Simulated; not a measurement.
# AlGaN2 (P3m1): Ga_i (6-fold void), q = +2, part 2 of 2

One charge state (+2) of a self-interstitial in AlGaN2 (P3m1), run in a cell of 72 host atoms with 1 Ga put in.

Plane-wave PAW DFT, PBEsol; relaxation and single points of a defect supercell at fixed charge in a uniform background.

So far: The starting structure; Relaxation, PBEsol.

## Step 3: Single point

Level of this step: plane-wave PAW DFT, PBEsol; single point of a charged defect supercell on the structure relaxed with PBEsol.

The relaxed structure is kept and the sampling changed to a 2×2×2 shifted mesh. This run also reports how far each state near the gap is spread, and the spin density at the nuclei.

The sampling is now a 2×2×2 shifted mesh.

qp2_M1.point/input.yaml reads:

```yaml
crystal:
  checkpoint: "../qp2_M1.relax.run"
  host: checkpoint
total_charge: 2
basis:
  ecutwfc: 420
  xc_grid: 2
hamiltonian:
  xc: pbesol
kpoints:
  mp_grid: { grid: [2, 2, 2], shift: [0.5, 0.5, 0.5] }
magnetization:
  spin_polarized: true
  initial_magnetization: 1
  spin_locking: { lock_magnetization: hard }
scf:
  occupations: { method: fermi_dirac, width: 0.01 }
  max_iter: 60
output:
  forces: true
  eigenvalues: true
  charged_corrections:
    epsilon: [5.11, 5.11, 5.28]
    static_epsilon: [9.11, 9.11, 10.27]
    defect_position: [0.209209, 0.271271, 0.152244]
  eigenstates: { localisation: true }
  populations: true
  efg: {}
checkpoint:
  read: "../qp2_M1.relax.run"
  write: "../qp2_M1.point.run"
  compress: false
  write_wavefunctions: false
  write_every: 100000
```

The run is started by

```console
$ dft run input.yaml --threads 4 --pin off --max-ram 7536MiB --backend cpu --events-out ev --progress --plain --runs-dir out
```

Numbers of over 12 decimals in the logs are rounded to 6 here.

Output:

```text
[...]
crystal.checkpoint: the structure is that of <dir>, a `relax` run, at its step 13: its result, under pbesol at a charge of 2 e; 73 atoms read, 0 with a starting moment; crystal.structure_sha256 for this input is
[...]
Crystal: 73 atoms, lattice volume = 786.622 Å³
Basis set: ecut = 420 eV, 15335 PW (Γ), exchange–correlation on 128×128×144 points (8 copies of the dense FFT grid, shifted against one another)
Bands: 313, of which v1, the nominal top of the filled ones, is band 240 counted from 1 (239 counted from 0)
Symmetry: 1 space group operations
[...]
k-points: 4 of 8 (time reversal used)
[...]
Stability of the state it starts from, as read at its close in the collinear treatment: not read negative (Ritz values of 1 − χ₀K, real part plus size of imaginary part, from 1.1 to 1.3, by its mixing steps under no symmetry); [...]
Starting moments: Σ|m| = 1 μB on 73 of 73 sites; this step starts from the density that it was given
[...]
iter 1 solved again at ethr=6.02e-6 eV; its pass at ethr=3.10e-3 eV (dr2=2.88e-2 eV) is discarded
[...]
SCF iter   8: F=-94275.373815 eV  HF=-94275.373815 eV  |F-HF|=2.71e-9  |Δ(HF+E_count)|=   1.32e-8  Δρ=6.82e-7 (↑6.74e-7 ↓6.82e-7)  dr2=1.10e-8  dr2_m=1.02e-10  M=1.000 μB ∫|m|=1.121 μB  ethr=2.09e-11  ⟨swp⟩=7.6  Hψ=7657  notcnv=0
SCF 1 converged in 8 iterations: F = -94275.373815 eV  dr2 = 1.10e-8
[...]
SCF converged after 8 iterations
[...]
Magnetization: 1.0000 μB (240.0000 up, 239.0000 down)
Absolute magnetization: 1.0911 μB (∫|ρ↑−ρ↓|, with the PAW one-centre terms)
[...]
Per-site moments (μB) at R_I (Å): [(0.000825071, 0.776831), (0.00228067, 0.768102), (0.041974, 0.813550), [... 70 left out ...]
Free energy (F): -94275.373815 eV
[...]
Internal energy: -94275.373815 eV  (E = F + TS)
E sigma→0 (E₀):  -94275.373815 eV
Fermi energy:    10.851024 (↑ 11.495341, ↓ 9.825287) eV
[...]
--- Forces (eV/Å), atoms counted from 1 ---
  atom   1  Al     0.02345100    -0.02394611     0.01059823
  atom   2  Ga     0.00538134    -0.00251756     0.01005068
  atom   3  N     -0.06949270     0.03509524    -0.02398673
  atom   4  N      0.00980887     0.02029479     0.00106016
  atom   5  Al     0.03429446    -0.00849685     0.01027126
  [... 4 atoms left out ...]
  atom  10  Ga     0.00748582     0.03671986     0.03994899
  atom  11  N     -0.03798172    -0.00915601    -0.05918671
  [... 24 atoms left out ...]
  atom  36  N     -0.00581567    -0.02929704     0.00250927
  atom  37  Al     0.01512548    -0.02378576     0.01819139
  [... 13 atoms left out ...]
  atom  51  N     -0.00178276     0.05558735     0.01834116
  [... 21 atoms left out ...]
  atom  73  Ga     0.00695897    -0.04182154    -0.00654868
  max |Σ_I F_I| component: 1.05e-4 eV/Å
--- PAW observables at the nuclei: V_zz in 10²¹ V/m², potentials from the cell's mean, atoms counted from 1 ---
  [... 2 lines on atoms farther from the defect left out ...]
  atom   2  Ga V_zz =   +11.153444   η = 0.6815   by run symmetry: allowed
            electrostatic potential = -4133.393725 V   contact ρ = 187031.280117 e/Å³   contact ρ_s (e/Å³): all electrons -0.274636, valence -0.269386
  atom   3  N  V_zz =    +1.981808   η = 0.8787   by run symmetry: allowed
[...]
atom   4  N  V_zz =    -1.955637   η = 0.7597   by run symmetry: allowed
[...]
atom   5  Al V_zz =    -2.350928   η = 0.9654   by run symmetry: allowed
[...]
atom  10  Ga V_zz =   +17.881185   η = 0.3097   by run symmetry: allowed
[...]
atom  11  N  V_zz =    +2.336146   η = 0.7789   by run symmetry: allowed
[...]
atom  36  N  V_zz =    -2.122311   η = 0.8927   by run symmetry: allowed
[...]
atom  37  Al V_zz =    -3.339913   η = 0.7059   by run symmetry: allowed
[...]
atom  51  N  V_zz =    +1.976748   η = 0.9025   by run symmetry: allowed
[...]
atom  73  Ga V_zz =    -8.079344   η = 0.6617   by run symmetry: allowed
[...]
F Makov-Payne    = n/a  (the rows are of the electrons' constant alone; dft place-levels tells what screens the charge)
[...]
--- Band table (eV; the first three rows and the last of 8) ---
[...]
[... further k-points left out ...]
--- Löwdin populations: 73 sites ---
  site symbol       q [e]    m [muB]
     0     Al      1.8801     0.0014
     1     Ga     12.2503     0.0014
     2      N      5.8446     0.0504
     3      N      5.7618     0.0491
     4     Al      1.8773    -0.0017
  [... 4 atoms left out ...]
     9     Ga     12.2730     0.0267
    10      N      5.8730     0.1119
  [... 24 atoms left out ...]
    35      N      5.7511     0.1248
    36     Al      1.8658    -0.0021
  [... 13 atoms left out ...]
    50      N      5.8451     0.0508
  [... 21 atoms left out ...]
    72     Ga     12.5179     0.3264
  spilling = 0.003890 (of n_electrons = 479.000000)
```

The job ended after 3.1 min (4 threads of Arm Neoverse V1, shared host; peak memory 4.9 GiB).

In the SCF lines HF is the Harris–Foulkes energy and dr2 the Hartree energy of the density residual, in eV; the loop may stop once dr2 is under the threshold and the program's other checks hold. Hψ counts applications of the Hamiltonian.

Under PBEsol at a 2×2×2 shifted mesh the largest force component on this structure is 0.07 eV/Å.

From eigenstates.tsv, first k-point; energies on the run's zero. The participation number counts the atoms that a state is spread over, of 73; bands count from 0.

```csv
spin,band,energy (eV),occupation,participation,largest share on,share
down,233,8.096,1.00,38.6,N16,0.05
down,234,8.154,1.00,29.7,N20,0.08
down,235,8.231,1.00,38.3,N40,0.06
down,236,8.248,1.00,38.7,N60,0.05
down,237,8.351,1.00,37.7,N24,0.05
down,238,8.456,1.00,36.6,N72,0.05
down,239,11.125,0.00,8.6,Ga73,0.27
down,240,12.706,0.00,35.5,Ga10,0.09
down,241,13.011,0.00,59.1,Ga10,0.04
down,242,13.066,0.00,43.1,N3,0.06
down,243,13.451,0.00,46.0,Ga50,0.06
up,234,8.133,1.00,27.7,N68,0.08
up,235,8.207,1.00,39.9,N40,0.06
up,236,8.224,1.00,38.0,N60,0.05
up,237,8.334,1.00,37.2,N24,0.06
up,238,8.443,1.00,34.8,N72,0.06
up,239,10.659,1.00,8.5,Ga73,0.27
up,240,12.605,0.00,27.2,Ga10,0.11
up,241,12.967,0.00,55.4,Ga10,0.04
up,242,13.000,0.00,46.6,Ga73,0.06
up,243,13.417,0.00,45.4,Ga50,0.06
up,244,13.491,0.00,54.1,Ga10,0.05
```

Under PBEsol at the first k-point of a 2×2×2 shifted mesh, the highest filled state is spin up, spread over 9 of 73 atoms, and the lowest empty one, 0.47 eV above it, is spin down, spread over 9 of 73 atoms.

Valence electrons by atom (Löwdin), nearest atoms first, with the excess over far atoms of the same element, which can also hold differences between inequivalent host sites (the log counts sites from 0):

```csv
atom,distance from the centre (Å),electrons,excess
Ga73,0.71,12.518,0.273
N3,1.80,5.845,-0.006
N11,2.02,5.873,0.023
Ga2,2.03,12.250,0.006
N36,2.08,5.751,-0.099
Al37,2.15,1.866,-0.018
Ga10,2.28,12.273,0.028
N51,2.72,5.845,-0.005
```

The largest moments in the atoms' spheres: N12 0.10, N36 0.10, Ga73 0.09, N11 0.09, N51 0.04, N3 0.04 μB.

Isotropic hyperfine couplings from the contact spin densities (Fermi contact term with core polarisation, no dipolar part), the largest:

```csv
atom,isotope,distance from the centre (Å),contact spin density (e/Å³),A (MHz)
Ga73,69Ga,0.71,23.7,3770.9
Ga50,69Ga,2.94,-0.281,-44.8
Ga2,69Ga,2.03,-0.275,-43.8
Ga10,69Ga,2.28,-0.215,-34.3
N36,14N,2.08,0.681,32.6
N12,14N,2.99,0.671,32.1
N11,14N,2.02,0.461,22.1
Al53,27Al,4.69,0.112,19.3
Al29,27Al,3.66,0.112,19.3
N51,14N,2.72,0.399,19.1
```

## Step 4: A twin run

The same structure is run with another model, to see what that does to the forces and levels; the change is named below.

qp2_M1.try0/input.yaml reads:

```yaml
crystal:
  lattice:
    - [9.44005648, 0.0, 0.0]
    - [-4.72002824, 8.17532872, 0.0]
    - [0.0, 0.0, 10.19263602]
  atoms:
    - { symbol: Al, position: [-0.00015605, -0.00307572, 0.50357713] }
    - { symbol: Ga, position: [0.22667348, 0.10383123, 0.26614353] }
    - { symbol: "N", position: [0.22352167, 0.12038392, 0.05476972] }
    - { symbol: "N", position: [-0.00132873, -0.00458608, 0.31710618] }
    - { symbol: Al, position: [-0.0034634, -0.00948182, 0.9910126] }
    - { symbol: Ga, position: [0.22304755, 0.10768672, 0.74607909] }
    - { symbol: "N", position: [0.22269945, 0.10678133, 0.5559457] }
    - { symbol: "N", position: [0.00107081, 0.00011883, 0.80942565] }
    - { symbol: Al, position: [-0.00751002, 0.33021594, 0.51219537] }
    - { symbol: Ga, position: [0.22387343, 0.44635704, 0.31286025] }
    - { symbol: "N", position: [0.22192666, 0.44043638, 0.02418552] }
    - { symbol: "N", position: [-0.01156686, 0.32994255, 0.32567113] }
    - { symbol: Al, position: [-0.00745924, 0.34400731, 0.97645516] }
    - { symbol: Ga, position: [0.22528217, 0.44860692, 0.7457433] }
    - { symbol: "N", position: [0.2241062, 0.44504203, 0.54898943] }
    - { symbol: "N", position: [-0.00200675, 0.33441582, 0.79681963] }
    - { symbol: Al, position: [0.00134002, 0.66750483, 0.49876231] }
    - { symbol: Ga, position: [0.22172191, 0.77466277, 0.24783226] }
    - { symbol: "N", position: [0.22470863, 0.77931789, 0.05661655] }
    - { symbol: "N", position: [0.00128521, 0.66627637, 0.31242954] }
    - { symbol: Al, position: [0.00222159, 0.66910612, 0.99945302] }
    - { symbol: Ga, position: [0.22284362, 0.78010084, 0.74986609] }
    - { symbol: "N", position: [0.22219226, 0.77823634, 0.55883595] }
    - { symbol: "N", position: [0.00140557, 0.66838842, 0.81444119] }
    - { symbol: Al, position: [0.33612895, -0.00176274, 0.50245918] }
    - { symbol: Ga, position: [0.55710495, 0.11213483, 0.24867061] }
    - { symbol: "N", position: [0.55823217, 0.11322908, 0.05746629] }
    - { symbol: "N", position: [0.33695364, -0.00512029, 0.31568114] }
    - { symbol: Al, position: [0.33671829, 0.00179923, 1.00091545] }
    - { symbol: Ga, position: [0.55742956, 0.11301443, 0.74969099] }
    - { symbol: "N", position: [0.55771012, 0.11211974, 0.55779145] }
    - { symbol: "N", position: [0.33521742, 0.00193998, 0.81598911] }
    - { symbol: Al, position: [0.3404924, 0.33055228, 0.51211656] }
    - { symbol: Ga, position: [0.55792484, 0.44532984, 0.24783924] }
    - { symbol: "N", position: [0.5596707, 0.44737125, 0.05525321] }
    - { symbol: "N", position: [0.34361203, 0.33074487, 0.32560164] }
    - { symbol: Al, position: [0.35465403, 0.34444051, 0.97637593] }
    - { symbol: Ga, position: [0.56543092, 0.44970227, 0.74436193] }
    - { symbol: "N", position: [0.56283948, 0.44728264, 0.55596802] }
    - { symbol: "N", position: [0.33857358, 0.33467153, 0.79676459] }
    - { symbol: Al, position: [0.33913294, 0.67540899, 0.50755451] }
    - { symbol: Ga, position: [0.55508587, 0.77452073, 0.2477101] }
    - { symbol: "N", position: [0.55786768, 0.77911224, 0.05640915] }
    - { symbol: "N", position: [0.33765374, 0.67287063, 0.31939023] }
    - { symbol: Al, position: [0.33637242, 0.67019439, 0.99642714] }
    - { symbol: Ga, position: [0.55911642, 0.77998054, 0.74985577] }
    - { symbol: "N", position: [0.55928749, 0.77822843, 0.55883575] }
    - { symbol: "N", position: [0.33571516, 0.66963455, 0.81011341] }
    - { symbol: Al, position: [0.66480529, -0.00180943, 0.50249909] }
    - { symbol: Ga, position: [0.87892279, 0.10354391, 0.26573024] }
    - { symbol: "N", position: [0.89976665, 0.11991185, 0.05436338] }
    - { symbol: "N", position: [0.65958557, -0.00550124, 0.31584526] }
    - { symbol: Al, position: [0.66736621, 0.00147837, 1.00068064] }
    - { symbol: Ga, position: [0.8864846, 0.10749561, 0.74607676] }
    - { symbol: "N", position: [0.88726948, 0.10661265, 0.55600116] }
    - { symbol: "N", position: [0.66849979, 0.00184187, 0.81573706] }
    - { symbol: Al, position: [0.66819754, 0.33353643, 0.49726683] }
    - { symbol: Ga, position: [0.88940318, 0.44519539, 0.24785512] }
    - { symbol: "N", position: [0.89101734, 0.44711739, 0.05527223] }
    - { symbol: "N", position: [0.66767443, 0.33337463, 0.31115892] }
    - { symbol: Al, position: [0.66904559, 0.33526453, 0.99996244] }
    - { symbol: Ga, position: [0.88635153, 0.44965802, 0.74452201] }
    - { symbol: "N", position: [0.8877453, 0.44725284, 0.55610746] }
    - { symbol: "N", position: [0.66812606, 0.33435875, 0.81494434] }
    - { symbol: Al, position: [0.66895345, 0.66753661, 0.49874892] }
    - { symbol: Ga, position: [0.88885092, 0.77546536, 0.24878624] }
    - { symbol: "N", position: [0.89075802, 0.77820919, 0.05700615] }
    - { symbol: "N", position: [0.66723375, 0.66636518, 0.31245729] }
    - { symbol: Al, position: [0.66980259, 0.66919036, 0.99928385] }
    - { symbol: Ga, position: [0.88941031, 0.77665788, 0.74655862] }
    - { symbol: "N", position: [0.88971203, 0.77612948, 0.55625223] }
    - { symbol: "N", position: [0.66902452, 0.66840422, 0.81422456] }
    - { symbol: Ga, position: [0.12946324, 0.25605225, 0.13574665] }
  host:
    repeats: [3, 3, 2]
    atoms:
      - { symbol: Al, position: [0.0, 0.0, 0.99952902] }
      - { symbol: Ga, position: [0.66666667, 0.33333333, 0.4972043] }
      - { symbol: "N", position: [0.66666667, 0.33333333, 0.11255905] }
      - { symbol: "N", position: [0.0, 0.0, 0.62710764] }
total_charge: 2
basis:
  ecutwfc: 420
  xc_grid: 2
hamiltonian:
  xc: pbesol
  dispersion: d3bjatm
kpoints:
  mp_grid: { grid: [1, 1, 1], shift: [0.25, 0.25, 0.25] }
magnetization:
  spin_polarized: true
  initial_magnetization: 1
  spin_locking: { lock_magnetization: hard }
scf:
  occupations: { method: fixed }
  lower_state_search: standard
  max_iter: 60
output:
  forces: true
  eigenvalues: true
  charged_corrections:
    epsilon: [5.11, 5.11, 5.28]
    static_epsilon: [9.11, 9.11, 10.27]
    defect_position: [0.209209, 0.271271, 0.152244]
```

Output:

```text
[...]
Crystal: 73 atoms, lattice volume = 786.622 Å³
Basis set: ecut = 420 eV, 15335 PW (Γ), exchange–correlation on 128×128×144 points (8 copies of the dense FFT grid, shifted against one another)
Bands: 313, of which v1, the nominal top of the filled ones, is band 240 counted from 1 (239 counted from 0)
Symmetry: 1 space group operations
[...]
k-points: 1
[...]
Starting moments: Σ|m| = 1 μB on 73 of 73 sites
[...]
SCF iter   1: F=—  HF=-94328.943180 eV  |F-HF|=—  |Δ(HF+E_count)|=         —  Δρ=6.09e-2 (↑6.02e-2 ↓6.09e-2)  dr2=1.15e2  dr2_m=1.26e-1  M=1.000 μB ∫|m|=1.056 μB  β_m=0.30  ethr=3.10e-3  ⟨swp⟩=5.0  Hψ=1998  notcnv=0  defer=142
[...]
SCF iter  11: F=-94292.226066 eV  HF=-94292.226066 eV  |F-HF|=4.85e-8  |Δ(HF+E_count)|=   2.90e-8  Δρ=1.81e-6 (↑1.80e-6 ↓1.81e-6)  dr2=8.62e-8  dr2_m=6.46e-11  M=1.000 μB ∫|m|=1.127 μB  ethr=2.09e-11  ⟨swp⟩=14.0  Hψ=3531  notcnv=0
SCF 1 converged in 11 iterations: F = -94292.226066 eV  dr2 = 8.62e-8
[...]
SCF converged after 11 iterations
[...]
Magnetization: 1.0000 μB (240.0000 up, 239.0000 down)
Absolute magnetization: 1.0971 μB (∫|ρ↑−ρ↓|, with the PAW one-centre terms)
[...]
Per-site moments (μB) at R_I (Å): [(0.000736736, 0.776831), (0.00231644, 0.768102), (0.041188, 0.813550), [... 70 left out ...]
Free energy (F): -94292.226066 eV
[...]
Internal energy: -94292.226066 eV  (E = F + TS)
E sigma→0 (E₀):  -94292.226066 eV
Fermi energy:    10.657698 (↑ 10.657698, ↓ 8.433335) eV
[...]
--- Forces (eV/Å), atoms counted from 1 ---
  atom   1  Al    -0.00002588     0.00078026     0.00082550
  atom   2  Ga    -0.00047835     0.00313128     0.00061809
  atom   3  N      0.00010237    -0.00049778    -0.00137764
  atom   4  N     -0.00006814     0.00005106     0.00320747
  atom   5  Al    -0.00002038     0.00199887     0.00202827
  [... 4 atoms left out ...]
  atom  10  Ga    -0.00001376     0.01074723     0.00032017
  atom  11  N     -0.00050553     0.00304608     0.00006917
  [... 24 atoms left out ...]
  atom  36  N      0.00831209    -0.00333702    -0.00386083
  atom  37  Al     0.00116244    -0.00257463    -0.00059449
  [... 13 atoms left out ...]
  atom  51  N     -0.00047411    -0.00096765    -0.00096792
  [... 21 atoms left out ...]
  atom  73  Ga     0.00024829    -0.00508694     0.00191829
  max |Σ_I F_I| component: 6.49e-5 eV/Å
[...]
--- Band table (eV) ---
[...]
```

Wall time 48 s (4 threads); peak memory 2.6 GiB.

The change under test: scf.lower_state_search = "standard" and hamiltonian.dispersion = "d3bjatm". Keys that steer the run, such as step limits, occupations and the start, can differ too, as the input shows.

With another functional, other potentials or another cell content the total energies don't compare. The largest force component is 0.011 eV/Å, against 0.010 at the end of the first run.

From the caveats of place-levels on the PBEsol run of this state at a 2×2×2 shifted mesh, each cut to its opening words:

- charge +2 (1 μB): it parts from the run at its places by a charge that spreads by about 2 Å along one vector (1.4 Å or more is wide), by its potential at epsilon [5.11, 5.11, [...]

## Step 5: Results

```
charge                                                                 : +2
total moment                                                           : 1.00 μB, locked in the input
energy gained in the first finished relaxation of this state as set up : 13.01 eV, from the start as set up
largest displacement from the places given at the start                : 0.72 Å
neighbours of Ga73                                                     : N 1.89, N 2.06, N 2.06, Ga 2.38, Ga 2.45, Ga 2.45, Al 2.46, Al 2.47 Å
correction by place-levels, image charge and alignment (PBEsol)        : 1.45 eV
highest filled state at the first k-point                              : spin up, spread over 9 of 73 atoms
lowest empty state at the first k-point                                : 0.47 eV above it, spin down, spread over 9 of 73 atoms
largest contact hyperfine coupling                                     : 3771 MHz (69Ga, Ga73)
```

**Reading.** At charge +2 the cell relaxes by 13.01 eV from its start (a figure that depends in part on that start) in its first finished relaxation; after the last one (PBEsol) atoms stand up to 0.72 Å from the places given at the start; at the first k-point the highest filled state is spread over 9 of 73 atoms and the lowest empty one lies 0.47 eV above it. place-levels (PBEsol) holds charge +2 at 1 μB, and puts (+3/+2) at 1.15 eV and (+2/+1) at 1.41 eV above the valence top, with a gap of 2.82 eV. The energy fell by 13.010 eV from the randomly displaced start; against the sites as typed, Ga73 ends farthest off, by 0.72 Å, once the mean shift is taken out. Ga73 ends 0.71 Å from where it was put, so the defect's name tells the start alone. Against a neutral run at the same places, place-levels reads the difference in charge as wide (1.98 Å where it is widest against the cell, wide from 1.42 Å); the carrier so read can be that of either run. What this leaves open: PBEsol makes the gap too small and tends to spread out bound carriers.

[Logs are printed without paths, hosts, clocks, repeated set-up lines and the standing remarks that a program may print on its own settings, such as how far it seeks lower states.]

[Hosts, paths, dates, database ids (printed as entryN), source tags and the programs' standing remarks are cut or masked in the printed files.]

[A defect's name tells the site on which it was built; relaxed atoms can leave that site.]

[For some hosts the program warned that the k-mesh of the response run may be too coarse for force constants and the static dielectric constant; such warnings are not shown here.]
